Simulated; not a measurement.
# Optical spectrum of Bi2Te2Pb2S3 (Saddlebackite 9 layer), level by level

How far do the settings move the optical read-outs of Bi2Te2Pb2S3 (Saddlebackite 9 layer)? The cell comes from an older database entry, whose edges can differ from later determinations, mostly by under a per cent.

Calculated with an electronic-structure code; DFT, PBE, plane-wave PAW, default files, scalar-relativistic, independent-particle optical response without local fields.

### Step 1. Starting point

The structure is trigonal, space group P-3m1 (No. 164). The conventional cell has a = 4.258 Å, b = 4.258 Å, c = 16.943 Å, α = 90.00°, β = 90.00°, γ = 120.00°. Bi has 3 S at 3.02 Å and 3 Te at 3.04 Å nearest. Pb has 6 S at 2.99 to 3.00 Å nearest. Te has 3 Bi at 3.04 Å nearest. S has 6 Pb at 3.00 Å nearest. Nearest to S lie 3 Pb at 2.99 Å and 3 Bi at 3.02 Å. Farther neighbours and most contacts between anions are not listed.

### Step 2. Spectrum

The spectrum is a sum over vertical transitions between filled and empty bands at the fixed density, so many empty bands are needed.

Contents of input.yaml:

```yaml
crystal:
  lattice:
    - [4.25788, 0.0, 0.0]
    - [-2.12894, 3.6874322463, 0.0]
    - [0.0, 0.0, 16.9431]
  atoms:
    - { symbol: Bi, position: [0.0, 0.0, 0.80523] }
    - { symbol: Bi, position: [0.0, 0.0, 0.19477] }
    - { symbol: Pb, position: [0.6666666667, 0.3333333333, 0.39877] }
    - { symbol: Pb, position: [0.3333333333, 0.6666666667, 0.60123] }
    - { symbol: Te, position: [0.6666666667, 0.3333333333, 0.0894] }
    - { symbol: Te, position: [0.3333333333, 0.6666666667, 0.9106] }
    - { symbol: S, position: [0.0, 0.0, 0.5] }
    - { symbol: S, position: [0.6666666667, 0.3333333333, 0.70183] }
    - { symbol: S, position: [0.3333333333, 0.6666666667, 0.29817] }
kpoints:
  mp_grid: { grid: [6, 6, 2] }
scf:
  occupations: { method: fixed }
hamiltonian:
  xc: pbe
  pseudopotentials: { kind: paw }
output:
  optics:
    e_range: [0, 14]
    de: 0.05
    sigma: 0.1
    nscf_kmesh: { grid: [6, 6, 2] }
    bands: { spectra_wanted_up_to: 14 }
```

Run with:

```sh
$ dft run input.yaml --threads 4 --pin off --max-ram 8192MiB --backend cpu --events-out ev --progress --plain --runs-dir out
```

Numbers of over 12 decimals in the logs are rounded to 6 here.

Log:

```text
[...]
Crystal: 9 atoms, lattice volume = 266.018 Å³
Basis set: ecut = 420 eV, 5175 PW (Γ)
Bands: 65, of which v1, the nominal top of the filled ones, is band 54 counted from 1 (53 counted from 0)
[...]
Space group: P-3m1 (ITA 164), of the structure as read, at distance tolerance 6.4e-5 Å
k-points: 14 of 72
[...]
preconditioner: auto → Resta (q_TF=auto, 2.348 Å⁻¹)  ε∞=3.6  [insulator: Δε(μ)=0.380 eV  Ē_g=11.619 eV  n_scr=66 (ndim 8)  ℏωp=18.8 eV  f_vac=0.010  ε∞_Penn≈3.6]
[...]
SCF 1 converged in 12 iterations: F = -65275.656056 eV  dr2 = 2.88e-12
[...]
SCF converged after 12 iterations
Free energy (F): -65275.656056 eV
[...]
Fermi energy:    8.308421 eV
[...]
(head of the table of spectra)
# eps_inf(xx yy zz) = 20.901931 20.901931 19.440373
# eps_inf_bands = all
# eps_inf_summed_bands(xx yy zz) = 20.792956 20.792956 19.330961
# eps_inf_completed(xx yy zz) = 20.901931 20.901931 19.440373
# k_sum = mesh_cells
# eps2_relative_error = 0.0012
# eps_inf_relative_error = 0.0037
# f_sum_n_eff(xx yy zz) = 68.933551 68.933551 69.078294 of n_electrons = 108.000000
# f_sum_n_eff_momentum_only(xx yy zz) = 53.476091 53.476091 53.391319
# n_bands = 139
# n_bands_set_by = photon_energy
# valid_up_to_ev = 21.124498
# evaluated_top_ev = 59.600000
# all_electron_strengths = true
# band_completion = completed
# lanczos_steps = 8
# wanted_up_to_ev = 14.000000
# change_inside_cells = 0.0009 (estimated)
```

The job ended after 87 s (4 threads of Intel Xeon 6975P-C (Granite Rapids), shared host; peak memory 2.4 GiB).

Numbers from this step:

- electronic dielectric constant ε∞, mean over x, y and z (by symmetry where fewer were run): 20.41
- absorption onset, first axis (α over 10⁴ cm⁻¹, or the direct gap if that lies higher): 0.9173 eV
- main peak of Im epsilon, first axis: 2.390 eV
- photocurrent from vertical transitions in a film 500 nm thick on a perfect mirror (two passes), AM1.5G, no front reflection, all carriers collected: 53.74 mA/cm²
- least direct gap on the mesh: 0.3806 eV
- bands summed: 139
- spectra valid up to: 21.12 eV
- program's estimate of the k-sum error in Im epsilon: 0.12 %
- electrons in the f-sum: 68.93

Im ε against photon energy; read off at these points:

```csv
photon energy (eV),E ∥ x or y,E ∥ z
0.00,0,0
0.50,0.0760,0.823
1.00,1.51,1.26
1.50,9.09,8.88
2.00,29.6,12.0
2.40,47.7,37.5
2.50,45.4,47.1
2.60,41.9,52.4
3.00,22.8,31.4
3.50,15.4,16.7
4.00,8.57,9.05
4.50,4.87,5.07
5.00,3.45,3.33
5.50,2.88,2.46
6.00,2.28,2.40
6.50,2.41,2.86
7.00,3.27,3.27
7.50,5.00,4.34
8.00,3.68,4.24
8.50,3.04,3.75
9.00,2.34,2.41
9.50,2.14,2.11
10.00,1.69,1.86
10.50,1.67,1.73
11.00,1.58,1.48
11.50,1.31,1.28
12.00,1.16,1.03
12.50,1.10,0.947
13.00,0.804,0.844
13.50,0.736,0.685
14.00,0.617,0.657
```

The Im ε (E ∥ x or y) has its highest peak at 2.4 eV. 

### Step 3. Functional LDA

The cell stays as it is, so only the potential changes with the functional.

This step: DFT, LDA, plane-wave PAW, default files, scalar-relativistic, independent-particle optical response without local fields.

input.yaml: that of step 2 with these lines changed.

```diff
@@ -20,3 +20,3 @@
 hamiltonian:
-  xc: pbe
+  xc: lda
   pseudopotentials: { kind: paw }
```

Log:

```text
[...]
Crystal: 9 atoms, lattice volume = 266.018 Å³
Basis set: ecut = 420 eV, 5175 PW (Γ)
Bands: 65, of which v1, the nominal top of the filled ones, is band 54 counted from 1 (53 counted from 0)
[...]
k-points: 14 of 72
[...]
SCF 1 converged in 12 iterations: F = -63642.794524 eV  dr2 = 4.92e-12
[...]
SCF converged after 12 iterations
Free energy (F): -63642.794524 eV
[...]
Fermi energy:    7.971355 eV
[...]
(head of the table of spectra)
# eps_inf(xx yy zz) = 23.089008 23.089008 21.607856
# eps_inf_bands = all
# eps_inf_summed_bands(xx yy zz) = 22.979239 22.979239 21.497640
# eps_inf_completed(xx yy zz) = 23.089008 23.089008 21.607856
# k_sum = mesh_cells
# eps2_relative_error = 0.0094
# eps_inf_relative_error = 0.0037
# f_sum_n_eff(xx yy zz) = 68.934579 68.934579 69.082955 of n_electrons = 108.000000
# f_sum_n_eff_momentum_only(xx yy zz) = 53.543245 53.543245 53.456038
# n_bands = 139
# n_bands_set_by = photon_energy
# valid_up_to_ev = 21.012077
# evaluated_top_ev = 59.400000
# all_electron_strengths = true
# band_completion = completed
# lanczos_steps = 8
# wanted_up_to_ev = 14.000000
# change_inside_cells = 0.0009 (estimated)
```

Elapsed: 92 s, on 4 threads; peak memory 2.4 GiB; 5.8 min of CPU time.

Numbers from this step:

```
electronic dielectric constant ε∞, mean over x, y and z (by symmetry where fewer were run)                                                          : 22.60
absorption onset, first axis (α over 10⁴ cm⁻¹, or the direct gap if that lies higher)                                                               : 0.8170 eV
main peak of Im epsilon, first axis                                                                                                                 : 2.295 eV
photocurrent from vertical transitions in a film 500 nm thick on a perfect mirror (two passes), AM1.5G, no front reflection, all carriers collected : 57.52 mA/cm²
least direct gap on the mesh                                                                                                                        : 0.2725 eV
spectra valid up to                                                                                                                                 : 21.01 eV
program's estimate of the k-sum error in Im epsilon                                                                                                 : 0.94 %
```

The runs together, line E ∥ x or y. Table of Im ε, E ∥ x or y by photon energy; read off at these points:

```csv
photon energy (eV),base run,functional LDA
0.00,0,0
0.50,0.0760,0.277
1.00,1.51,2.67
1.50,9.09,12.7
2.00,29.6,44.0
2.30,46.6,50.6
2.40,47.7,48.4
2.50,45.4,44.2
3.00,22.8,21.3
3.50,15.4,13.7
4.00,8.57,7.62
4.50,4.87,4.53
5.00,3.45,3.21
5.50,2.88,2.56
6.00,2.28,2.23
6.50,2.41,2.45
7.00,3.27,3.62
7.50,5.00,4.97
8.00,3.68,3.57
8.50,3.04,2.92
9.00,2.34,2.28
9.50,2.14,2.09
10.00,1.69,1.67
10.50,1.67,1.62
11.00,1.58,1.54
11.50,1.31,1.27
12.00,1.16,1.13
12.50,1.10,1.07
13.00,0.804,0.780
13.50,0.736,0.721
14.00,0.617,0.602
```

ε∞ goes from 20.4 to 22.6, the least direct gap goes from 0.381 to 0.272 eV, the onset goes from 0.917 to 0.817 eV and the main peak goes from 2.39 to 2.30 eV, at about the same cost.

### Step 4. Functional r2SCAN

r2SCAN is a meta-GGA; through the kinetic-energy density it tends to open gaps somewhat over a GGA.

This step: DFT, r2SCAN, plane-wave PAW, default files, scalar-relativistic, independent-particle optical response without local fields.

input.yaml: that of step 3 with these lines changed.

```diff
@@ -20,3 +20,3 @@
 hamiltonian:
-  xc: lda
+  xc: r2scan
   pseudopotentials: { kind: paw }
```

Log:

```text
[...]
Crystal: 9 atoms, lattice volume = 266.018 Å³
Basis set: ecut = 500 eV, 6787 PW (Γ), exchange–correlation on 128×128×500 points (64 copies of the dense FFT grid, shifted against one another)
Bands: 65, of which v1, the nominal top of the filled ones, is band 54 counted from 1 (53 counted from 0)
[...]
k-points: 14 of 72
[...]
SCF 1 converged in 12 iterations: F = -65375.215525 eV  dr2 = 2.30e-12
[...]
SCF converged after 12 iterations
Free energy (F): -65375.215525 eV
[...]
Fermi energy:    8.185797 eV
[...]
(head of the table of spectra)
# eps_inf(xx yy zz) = 17.416796 17.416796 16.139823
# eps_inf_bands = all
# eps_inf_summed_bands(xx yy zz) = 17.312607 17.312607 16.035200
# eps_inf_completed(xx yy zz) = 17.416796 17.416796 16.139823
# k_sum = mesh_cells
# eps2_relative_error = 0.0013
# eps_inf_relative_error = 0.0038
# f_sum_n_eff(xx yy zz) = 72.305197 72.305197 72.453174 of n_electrons = 108.000000
# f_sum_n_eff_momentum_only(xx yy zz) = 50.933886 50.933886 50.859765
# n_bands = 139
# n_bands_set_by = photon_energy
# valid_up_to_ev = 22.296795
# evaluated_top_ev = 61.550000
# all_electron_strengths = true
# band_completion = completed
# lanczos_steps = 8
# wanted_up_to_ev = 14.000000
# change_inside_cells = 0.0007 (estimated)
```

The job ended after 1.9 min (4 threads; peak memory 2.7 GiB).

Numbers from this step:

| Quantity | Value |
| --- | --- |
| electronic dielectric constant ε∞, mean over x, y and z (by symmetry where fewer were run) | 16.99 |
| absorption onset, first axis (α over 10⁴ cm⁻¹, or the direct gap if that lies higher) | 1.145 eV |
| main peak of Im epsilon, first axis | 2.590 eV |
| photocurrent from vertical transitions in a film 500 nm thick on a perfect mirror (two passes), AM1.5G, no front reflection, all carriers collected | 44.40 mA/cm² |
| least direct gap on the mesh | 0.6253 eV |
| spectra valid up to | 22.30 eV |
| program's estimate of the k-sum error in Im epsilon | 0.13 % |
| electrons in the f-sum | 72.31 |

The runs together, line E ∥ x or y. Im ε, E ∥ x or y against photon energy; read off at these points:

```csv
photon energy (eV),base run,functional r2SCAN
0.00,0,0
0.50,0.0760,1.4e-4
1.00,1.51,0.363
1.50,9.09,2.50
2.00,29.6,13.3
2.40,47.7,35.8
2.50,45.4,42.1
2.60,41.9,43.9
3.00,22.8,31.9
3.50,15.4,18.8
4.00,8.57,11.9
4.50,4.87,6.84
5.00,3.45,4.21
5.50,2.88,3.13
6.00,2.28,2.54
6.50,2.41,2.11
7.00,3.27,2.34
7.50,5.00,3.26
8.00,3.68,4.70
8.50,3.04,3.48
9.00,2.34,2.89
9.50,2.14,2.35
10.00,1.69,2.12
10.50,1.67,1.70
11.00,1.58,1.68
11.50,1.31,1.57
12.00,1.16,1.33
12.50,1.10,1.20
13.00,0.804,1.06
13.50,0.736,0.820
14.00,0.617,0.756
```

ε∞ goes from 20.4 to 17.0, the least direct gap goes from 0.381 to 0.625 eV, the onset goes from 0.917 to 1.15 eV and the main peak goes from 2.39 to 2.59 eV, at 1.3 times the base run's time.

### Step 5. Cost and result

Times are for 4 threads of Intel Xeon 6975P-C (Granite Rapids), shared host. The series side by side:

```csv
no.,run,least direct gap on the mesh (eV),"electronic dielectric constant ε∞, mean over x, y and z (by symmetry where fewer were run)","absorption onset, first axis (α over 10⁴ cm⁻¹, or the direct gap if that lies higher) (eV)","main peak of Im epsilon, first axis (eV)",time,memory (GiB)
1,spectrum,0.3806,20.41,0.9173,2.390,87 s,2.4
2,functional LDA,0.2725,22.60,0.8170,2.295,92 s,2.4
3,functional r2SCAN,0.6253,16.99,1.145,2.590,1.9 min,2.7
```

### Step 6. What came out

```json
{
  "electronic dielectric constant ε∞, mean over x, y and z (by symmetry where fewer were run) (independent particles)": "20.4",
  "absorption onset, first axis (α over 10⁴ cm⁻¹, or the direct gap if that lies higher)": "0.917 eV",
  "main peak of Im epsilon, first axis": "2.39 eV",
  "photocurrent from vertical transitions in a film 500 nm thick on a perfect mirror (two passes), AM1.5G, no front reflection, all carriers collected": "53.7 mA/cm²"
}
```

**Reading.** ε∞ moves most in “functional r2SCAN” (-17 %) and “functional LDA” (+11 %). The absorption coefficient passes 10⁴ cm⁻¹ only at 0.92 eV, 0.54 eV above the least direct gap: the lowest transitions are weak or forbidden for this polarisation, or few states take part. Across the runs of step 5 the least direct gap on the mesh runs from 0.272 eV (functional LDA) to 0.625 eV (functional r2SCAN). Excitons and phonon-assisted transitions are missing, and so are local fields; PBE gaps are as a rule too small, which pulls the onset down and ε∞ up, while the missing spin-orbit coupling works the other way with such heavy atoms. In the base run ε includes the program's bounded estimate of what the bands above those summed add. Spin-orbit coupling is left out although heavy atoms are present.

[Logs are printed without paths, hosts, clocks, repeated set-up lines and the standing remarks that a program may print on its own settings, such as how far it seeks lower states.]

[Hosts, paths, dates, database ids (printed as entryN), source tags and the programs' standing remarks are cut or masked in the printed files.]
